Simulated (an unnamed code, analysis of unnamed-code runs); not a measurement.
# V_Al in AlP (F-43m), charge −2, part 2 of 2

Aim: the structure, spin and electronic states of V_Al in AlP (F-43m) with charge −2. The model is a cell of 64 host atoms with 1 Al taken out.

unnamed code; plane-wave PAW DFT, PBE; relaxation and single points of a defect supercell at fixed charge in a uniform background.

So far: Starting point; Relaxation, PBE.

## 3. Levels and charges at this geometry

Level of this step: plane-wave PAW DFT, PBE; single point of a charged defect supercell on the structure relaxed with PBE (unnamed code).

The relaxed structure is kept and the sampling changed to a 2×2×2 shifted mesh. This run also reports how far each state near the gap is spread, and the spin density at the nuclei.

The sampling is now a 2×2×2 shifted mesh.

The input, qm2_M1.point/input.yaml:

```yaml
crystal:
  checkpoint: "../qm2_M1.relax_smeared.run"
  host: checkpoint
total_charge: -2
basis:
  ecutwfc: 420
  xc_grid: 2
hamiltonian:
  xc: pbe
kpoints:
  mp_grid: { grid: [2, 2, 2], shift: [0.5, 0.5, 0.5] }
magnetization:
  spin_polarized: true
  initial_magnetization: 1
  spin_locking: { lock_magnetization: hard }
scf:
  occupations: { method: fermi_dirac, width: 0.01 }
  max_iter: 100
output:
  forces: true
  eigenvalues: true
  charged_corrections:
    epsilon: 8.12
    static_epsilon: 10.38
    defect_position: [0.5, 0.5, 0.5]
  eigenstates: { localisation: true }
  populations: true
  efg: {}
checkpoint:
  read: "../qm2_M1.relax_smeared.run"
  write: "../qm2_M1.point.run"
  compress: false
  write_wavefunctions: false
  write_every: 100000
```

On the command line:

```console
$ dft run input.yaml --threads 4 --pin off --max-ram 7536MiB --backend cpu --events-out ev --progress --plain --runs-dir out
```

Numbers of over 12 decimals in the logs are rounded to 6 here.

Log:

```text
[...]
crystal.checkpoint: the structure is that of <dir>, a `relax` run, at its step 6: its result, under pbe at a charge of -2 e; 63 atoms read, 0 with a starting moment; crystal.structure_sha256 for this input is
[...]
Crystal: 63 atoms, lattice volume = 1336.253 Å³
Basis set: ecut = 420 eV, 26001 PW (Γ), exchange–correlation on 150×150×150 points (8 copies of the dense FFT grid, shifted against one another)
Bands: 191, of which v1, the nominal top of the filled ones, is band 128 counted from 1 (127 counted from 0)
Symmetry: 1 space group operations
[...]
k-points: 4 of 8 (time reversal used)
[...]
Stability of the state it starts from, as read at its close in the collinear treatment: not read negative (Ritz values of 1 − χ₀K, real part plus size of imaginary part, from 0.84 to 1.3, by its mixing steps under no symmetry); [...]
Starting moments: Σ|m| = 1 μB on 63 of 63 sites; this step starts from the density that it was given
[...]
iter 1 solved again at ethr=3.48e-5 eV; its pass at ethr=3.10e-3 eV (dr2=8.89e-2 eV) is discarded
[...]
SCF iter  12: F=-40869.462245 eV  HF=-40869.462245 eV  |F-HF|=1.23e-9  |Δ(HF+E_count)|=   1.23e-9  Δρ=1.62e-7 (↑3.88e-8 ↓1.62e-7)  dr2=1.72e-9  dr2_m=7.43e-11  M=1.000 μB ∫|m|=1.069 μB  ethr=4.25e-12  ⟨swp⟩=2.5  Hψ=2592  notcnv=0
SCF 1 converged in 12 iterations: F = -40869.462245 eV  dr2 = 1.72e-9
[...]
SCF converged after 12 iterations
[...]
Magnetization: 1.0000 μB (128.0000 up, 127.0000 down)
Absolute magnetization: 1.0709 μB (∫|ρ↑−ρ↓|, with the PAW one-centre terms)
[...]
Per-site moments (μB) at R_I (Å): [(7.404126688186066e-5, 0.984575), (-0.000203457, 0.983613), (-0.00016633, 0.982214), [... 60 left out ...]
Free energy (F): -40869.462245 eV
[...]
Internal energy: -40869.453950 eV  (E = F + TS)
E sigma→0 (E₀):  -40869.458097 eV
Entropy (-TS):   -0.008294 eV (-0.132 meV/atom)
Fermi energy:    5.216334 (↑ 5.882155, ↓ 5.216334) eV
[...]
--- Forces (eV/Å), atoms counted from 1 ---
  atom   1  Al     0.00035395     0.00011336     0.00034807
  atom   2  Al     0.00436476    -0.00190470     0.00150357
  [... 5 atoms left out ...]
  atom   8  P      0.05788285     0.11212304    -0.11668176
  [... 10 atoms left out ...]
  atom  19  Al    -0.02835799    -0.01128905     0.01493929
  [... 8 atoms left out ...]
  atom  28  Al    -0.03051937     0.00747582    -0.01226471
  [... 2 atoms left out ...]
  atom  31  P      0.05719422    -0.11220809     0.11179303
  [... 12 atoms left out ...]
  atom  44  Al     0.02799608     0.01101674     0.01070099
  [... 1 atom left out ...]
  atom  46  P     -0.05880838    -0.11274716    -0.11570668
  [... 4 atoms left out ...]
  atom  51  Al     0.03158450    -0.01289394    -0.00790370
  [... 1 atom left out ...]
  atom  53  P     -0.05709465     0.11315773     0.11333434
  [... 4 atoms left out ...]
  atom  58  Al     0.02916547     0.01202563     0.01408513
  atom  59  Al     0.02997559    -0.00803669    -0.01232185
  [... 4 atoms left out ...]
  max |Σ_I F_I| component: 2.01e-6 eV/Å
--- PAW observables at the nuclei: V_zz in 10²¹ V/m², potentials from the cell's mean, atoms counted from 1 ---
  [... 14 lines on atoms farther from the defect left out ...]
  atom   8  P  V_zz =    -0.917790   η = 0.6229   by run symmetry: allowed
            electrostatic potential = -1493.322507 V   contact ρ = 16020.699885 e/Å³   contact ρ_s (e/Å³): all electrons +0.587110, valence +0.519175
  [... 20 lines on atoms farther from the defect left out ...]
  atom  19  Al V_zz =    -1.298797   η = 0.1220   by run symmetry: allowed
[...]
atom  28  Al V_zz =    -1.405633   η = 0.0641   by run symmetry: allowed
[...]
atom  31  P  V_zz =    -1.177445   η = 0.1503   by run symmetry: allowed
[...]
atom  44  Al V_zz =    -1.312266   η = 0.0824   by run symmetry: allowed
[...]
atom  46  P  V_zz =    -0.898671   η = 0.6370   by run symmetry: allowed
[...]
atom  51  Al V_zz =    -1.411703   η = 0.0521   by run symmetry: allowed
[...]
atom  53  P  V_zz =    -1.120592   η = 0.1813   by run symmetry: allowed
[...]
atom  58  Al V_zz =    -1.299635   η = 0.1226   by run symmetry: allowed
[...]
atom  59  Al V_zz =    -1.393256   η = 0.0682   by run symmetry: allowed
[...]
--- Charged-cell corrections in eV (Makov–Payne, q = -2.000 e, ε = 8.120 of the electrons, 10.380 with the ions) ---
[...]
E_corr1          = +0.913625  (monopole, q²α_M/2εL)
  F Makov-Payne    = n/a  (the rows are of the electrons' constant alone; dft place-levels tells what screens the charge)
[...]
--- Band table (eV; the first three rows and the last of 8) ---
[...]
[... further k-points left out ...]
--- Löwdin populations: 63 sites ---
  site symbol       q [e]    m [muB]
     0     Al      2.6286    -0.0002
     1     Al      2.6287    -0.0012
  [... 5 atoms left out ...]
     7      P      5.3538     0.2096
  [... 10 atoms left out ...]
    18     Al      2.6390     0.0003
  [... 8 atoms left out ...]
    27     Al      2.6397     0.0008
  [... 2 atoms left out ...]
    30      P      5.3669     0.1667
  [... 12 atoms left out ...]
    43     Al      2.6392    -0.0002
  [... 1 atom left out ...]
    45      P      5.3536     0.2102
  [... 4 atoms left out ...]
    50     Al      2.6398     0.0003
  [... 1 atom left out ...]
    52      P      5.3655     0.1716
  [... 4 atoms left out ...]
    57     Al      2.6390     0.0003
    58     Al      2.6396     0.0007
  [... 4 atoms left out ...]
  spilling = 0.007822 (of n_electrons = 255.000000)
```

Wall time 2.5 min (4 threads of Arm Neoverse V2, shared host); peak memory 5 GiB.

The column dr2 measures how far the density is from self-consistency, as an energy; F and HF (Harris–Foulkes) agree once it is small.

Under PBE at a 2×2×2 shifted mesh the largest force component on this structure is 0.12 eV/Å, so it isn't at rest in these settings.

From eigenstates.tsv, first k-point; energies on the run's zero. The participation number counts the atoms that a state is spread over, of 63; bands count from 0.

```
spin  band  energy (eV)  occupation  participation  largest share on  share
down   121        4.107        1.00           35.5               P24   0.06
down   122        4.214        1.00           43.3               P40   0.04
down   123        4.426        1.00           41.7               P62   0.05
down   124        4.434        1.00           41.2               P61   0.05
down   125        4.905        1.00            4.0                P8   0.48
down   126        5.199        0.84            6.1               P53   0.30
down   127        5.231        0.19            6.4               P31   0.34
down   128        6.737        0.00           58.8               Al3   0.02
down   129        6.742        0.00           58.7               Al2   0.03
down   130        6.763        0.00           58.6               Al1   0.03
down   131        7.423        0.00           58.6              Al25   0.03
  up   122        4.203        1.00           43.3               P24   0.04
  up   123        4.409        1.00           41.1               P62   0.05
  up   124        4.415        1.00           40.4               P61   0.05
  up   125        4.681        1.00            4.1                P8   0.48
  up   126        5.006        1.00            6.7               P46   0.32
  up   127        5.044        1.00            6.6               P31   0.32
  up   128        6.732        0.00           58.8               Al3   0.02
  up   129        6.737        0.00           58.8               Al2   0.03
  up   130        6.756        0.00           58.6               Al1   0.03
  up   131        7.418        0.00           58.7              Al25   0.03
  up   132        7.419        0.00           58.1              Al57   0.03
```

Valence electrons by atom (Löwdin), nearest atoms first, with the excess over far atoms of the same element, which can also hold differences between inequivalent host sites (the log counts sites from 0):

```
atom  distance from the centre (Å)  electrons  excess
 P53                          2.31      5.365   0.011
 P31                          2.32      5.367   0.012
 P46                          2.33      5.354  -0.001
  P8                          2.33      5.354  -0.001
Al51                          3.82      2.640   0.010
Al59                          3.82      2.640   0.009
Al58                          3.82      2.639   0.009
Al44                          3.82      2.639   0.009
```

The largest moments in the atoms' spheres: P46 0.10, P8 0.10, P53 0.08, P31 0.08, P48 0.01, P6 0.01 μB.

Isotropic hyperfine couplings from the contact spin densities (Fermi contact term with core polarisation, no dipolar part), the largest:

```
atom  isotope  distance from the centre (Å)  contact spin density (e/Å³)  A (MHz)
 P46      31P                          2.33                        0.587    157.6
  P8      31P                          2.33                        0.587    157.6
 P53      31P                          2.31                        0.499    133.8
 P31      31P                          2.32                        0.488    130.9
 P48      31P                          5.99                       0.0189      5.1
  P6      31P                          6.00                       0.0189      5.1
  P5      31P                          6.00                       0.0183      4.9
 P47      31P                          5.99                       0.0183      4.9
Al34     27Al                          3.86                      -0.0281     -4.9
Al42     27Al                          3.87                      -0.0280     -4.8
```

## 4. One more run at this charge

A result that moves with a numerical setting isn't converged in it, so settings are changed against the first run's last step.

The input, qm2_M1.try0/input.yaml:

```yaml
crystal:
  lattice:
    - [11.01445076, 0.0, 0.0]
    - [0.0, 0.0, -11.01445076]
    - [0.0, 11.01445076, 0.0]
  atoms:
    - { symbol: Al, position: [-0.00040754, 0.00030119, 0.00021521] }
    - { symbol: Al, position: [-0.00075834, 0.25164411, 0.25154784] }
[... 5 atom lines left out ...]
    - { symbol: P, position: [0.37965361, 0.37670363, 0.37702056] }
[... 3 atom lines left out ...]
    - { symbol: Al, position: [0.25441825, 0.25397435, 0.49667605] }
[... 6 atom lines left out ...]
    - { symbol: Al, position: [0.25472301, 0.49680187, 0.2541545] }
[... 7 atom lines left out ...]
    - { symbol: Al, position: [0.25475779, 0.50472724, 0.74630307] }
    - { symbol: Al, position: [0.25499158, 0.7462174, 0.50459563] }
[... 2 atom lines left out ...]
    - { symbol: P, position: [0.38047417, 0.62243978, 0.62264241] }
[... 12 atom lines left out ...]
    - { symbol: Al, position: [0.74480241, 0.25393059, 0.50375641] }
[... 1 atom line left out ...]
    - { symbol: P, position: [0.61959427, 0.3766722, 0.62341219] }
[... 4 atom lines left out ...]
    - { symbol: Al, position: [0.74449221, 0.50461782, 0.25407607] }
[... 1 atom line left out ...]
    - { symbol: P, position: [0.61886627, 0.62255654, 0.37763941] }
[... 4 atom lines left out ...]
    - { symbol: Al, position: [0.74445401, 0.49679999, 0.74629688] }
    - { symbol: Al, position: [0.74423333, 0.74625069, 0.49593963] }
[... 3 atom lines left out ...]
    - { symbol: P, position: [0.87485669, 0.87502241, 0.87484113] }
  host:
    repeats: [2, 2, 2]
    atoms:
      - { symbol: Al, position: [0.0, 0.0, 0.0] }
      - { symbol: Al, position: [0.0, 0.5, 0.5] }
      # ... 6 more atoms of the perfect host
total_charge: -2
basis:
  ecutwfc: "300 eV"
  xc_grid: 2
hamiltonian:
  xc: pbe
kpoints:
  mp_grid: { grid: [1, 1, 1] }
magnetization:
  spin_polarized: true
  initial_magnetization: 1
  spin_locking: { lock_magnetization: hard }
scf:
  occupations: { method: fermi_dirac, width: 0.01 }
  initial_density: { chi_scale: 0.0 }
  mixing: { preconditioner: kerker }
  max_iter: 100
output:
  forces: true
  eigenvalues: true
  charged_corrections:
    epsilon: 8.12
    static_epsilon: 10.38
    defect_position: [0.5, 0.5, 0.5]
```

Log:

```text
[...]
Warning: basis.ecutwfc = 300 eV is below the records' recommended 420 eV, and the density's cutoff is lower with it unless basis.ecutrho_ratio is high enough to keep the records' density cutoff: compare with a run at a higher cutoff
[...]
Crystal: 63 atoms, lattice volume = 1336.253 Å³
Basis set: ecut = 300 eV, 15659 PW (Γ), exchange–correlation on 128×128×128 points (8 copies of the dense FFT grid, shifted against one another)
Bands: 191, of which v1, the nominal top of the filled ones, is band 128 counted from 1 (127 counted from 0)
Symmetry: 1 space group operations
[...]
k-points: 1
[...]
Starting moments: Σ|m| = 1 μB on 63 of 63 sites
[...]
spin=Collinear: Kerker preconditioning applied to the charge; magnetization (m = ρ↑ − ρ↓) channel mixes plain (no charge-response kernel on spin).
SCF iter   1: F=—  HF=-40874.400622 eV  |F-HF|=—  |Δ(HF+E_count)|=         —  Δρ=2.30e-2 (↑2.30e-2 ↓2.26e-2)  dr2=3.97e1  dr2_m=2.70e-2  M=1.000 μB ∫|m|=1.002 μB  β_m=0.30  ethr=3.10e-3  ⟨swp⟩=6.0  Hψ=1782  notcnv=0  defer=83
[...]
SCF iter  17: F=-40864.005158 eV  HF=-40864.005158 eV  |F-HF|=3.12e-9  |Δ(HF+E_count)|=  7.93e-10  Δρ=2.67e-7 (↑2.50e-8 ↓2.67e-7)  dr2=4.04e-9  dr2_m=2.13e-10  M=1.000 μB ∫|m|=1.104 μB  ethr=1.04e-11  ⟨swp⟩=2.5  Hψ=599  notcnv=0
SCF 1 converged in 17 iterations: F = -40864.005158 eV  dr2 = 4.04e-9
[...]
SCF converged after 17 iterations
[...]
Magnetization: 1.0000 μB (128.0000 up, 127.0000 down)
Absolute magnetization: 1.1072 μB (∫|ρ↑−ρ↓|, with the PAW one-centre terms)
[...]
Per-site moments (μB) at R_I (Å): [(0.000104464, 0.984575), (-0.000214417, 0.983613), (-0.000130253, 0.982214), [... 60 left out ...]
Free energy (F): -40864.005158 eV
[...]
Internal energy: -40863.997348 eV  (E = F + TS)
E sigma→0 (E₀):  -40864.001253 eV
Entropy (-TS):   -0.007810 eV (-0.124 meV/atom)
Fermi energy:    5.326748 (↑ 5.724646, ↓ 5.326748) eV
[...]
--- Forces (eV/Å), atoms counted from 1 ---
  atom   1  Al     0.00025715     0.00016035    -0.00047411
  atom   2  Al    -0.00123154     0.00062133    -0.00114136
  [... 5 atoms left out ...]
  atom   8  P      0.00066389    -0.00069338    -0.00136220
  [... 10 atoms left out ...]
  atom  19  Al     0.00532220     0.00447332     0.00443228
  [... 8 atoms left out ...]
  atom  28  Al     0.00533253     0.00095326     0.00484485
  [... 2 atoms left out ...]
  atom  31  P      0.00001196     0.00165657    -0.00200179
  [... 12 atoms left out ...]
  atom  44  Al    -0.00622042     0.00333468    -0.00517962
  [... 1 atom left out ...]
  atom  46  P     -0.00183527    -0.00007763    -0.00047115
  [... 4 atoms left out ...]
  atom  51  Al    -0.00464786     0.00474455    -0.00247290
  [... 1 atom left out ...]
  atom  53  P     -0.00014619    -0.00075557    -0.00031282
  [... 4 atoms left out ...]
  atom  58  Al    -0.00471423    -0.00406370     0.00413753
  atom  59  Al    -0.00582791    -0.00176313     0.00491707
  [... 4 atoms left out ...]
  max |Σ_I F_I| component: 1.53e-5 eV/Å
[...]
E_corr1          = +0.913625  (monopole, q²α_M/2εL)
[...]
--- Band table (eV) ---
[...]
```

The job ended after 13 s (4 threads; peak memory 1.1 GiB).

The run converged with other settings, drawn as a test and not checked for convergence; the results below rest on the first set.

What was changed: scf.initial_density.chi_scale = 0.0, scf.mixing.preconditioner = "kerker" and basis.ecutwfc = "300 eV" (was 420).

Its energy stands 2.329 eV above that of the sound run.

From the caveats of place-levels on the PBE run of this state at a 2×2×2 shifted mesh, each cut to its opening words:

- charge −2 (1 μB): it parts from the run at its places by a charge that spreads by about 2.4 Å along one vector (1.9 Å or more is wide), by its potential at epsilon 8.12, taken [...]

## 5. Summary of results

```
charge                                                                 : −2
total moment                                                           : 1.00 μB, locked in the input
energy gained in the first finished relaxation of this state as set up : 1.10 eV, from the randomly displaced start
largest displacement from the ideal sites                              : 0.09 Å
atoms nearest to the centre                                            : P 2.31, P 2.32, P 2.33, P 2.33, Al 3.82, Al 3.82, Al 3.82, Al 3.82, Al 3.83, Al 3.83, Al 3.83, Al 3.83, Al 3.86, Al 3.86 Å
correction by place-levels, image charge and alignment (PBE)           : 0.99 eV
states at the filling edge                                             : filled in part
```

In words: At charge −2 the cell relaxes by 1.10 eV from its start (a figure that depends in part on that start) in its first finished relaxation; after the last one (PBE) atoms stand up to 0.09 Å from the ideal sites. place-levels (PBE) holds charge −2 at 1 μB, and puts (−1/−2) at 0.98 eV above the valence top, with a gap of 1.63 eV. The energy fell by 1.097 eV from the randomly displaced start; against the sites as typed, Al28 ends farthest off, by 0.09 Å, once the mean shift is taken out. Against a neutral run at the same places, place-levels reads the difference in charge as wide (2.39 Å where it is widest against the cell, wide from 1.91 Å); the carrier so read can be that of either run. Under PBE at a 2×2×2 shifted mesh, some levels at the filling edge are filled in part, under a smearing of 0.01 eV. Keep in mind: PBE makes the gap too small and tends to spread out bound carriers; force components of up to 0.12 eV/Å remain in a run at the final settings.

[Logs are printed without paths, hosts, clocks, repeated set-up lines and the standing remarks that a program may print on its own settings, such as how far it seeks lower states.]

[Hosts, paths, dates, database ids (printed as entryN), source tags and the programs' standing remarks are cut or masked in the printed files.]

[A defect's name tells the site on which it was built; relaxed atoms can leave that site.]

[For some hosts the program warned that the k-mesh of the response run may be too coarse for force constants and the static dielectric constant; such warnings are not shown here.]
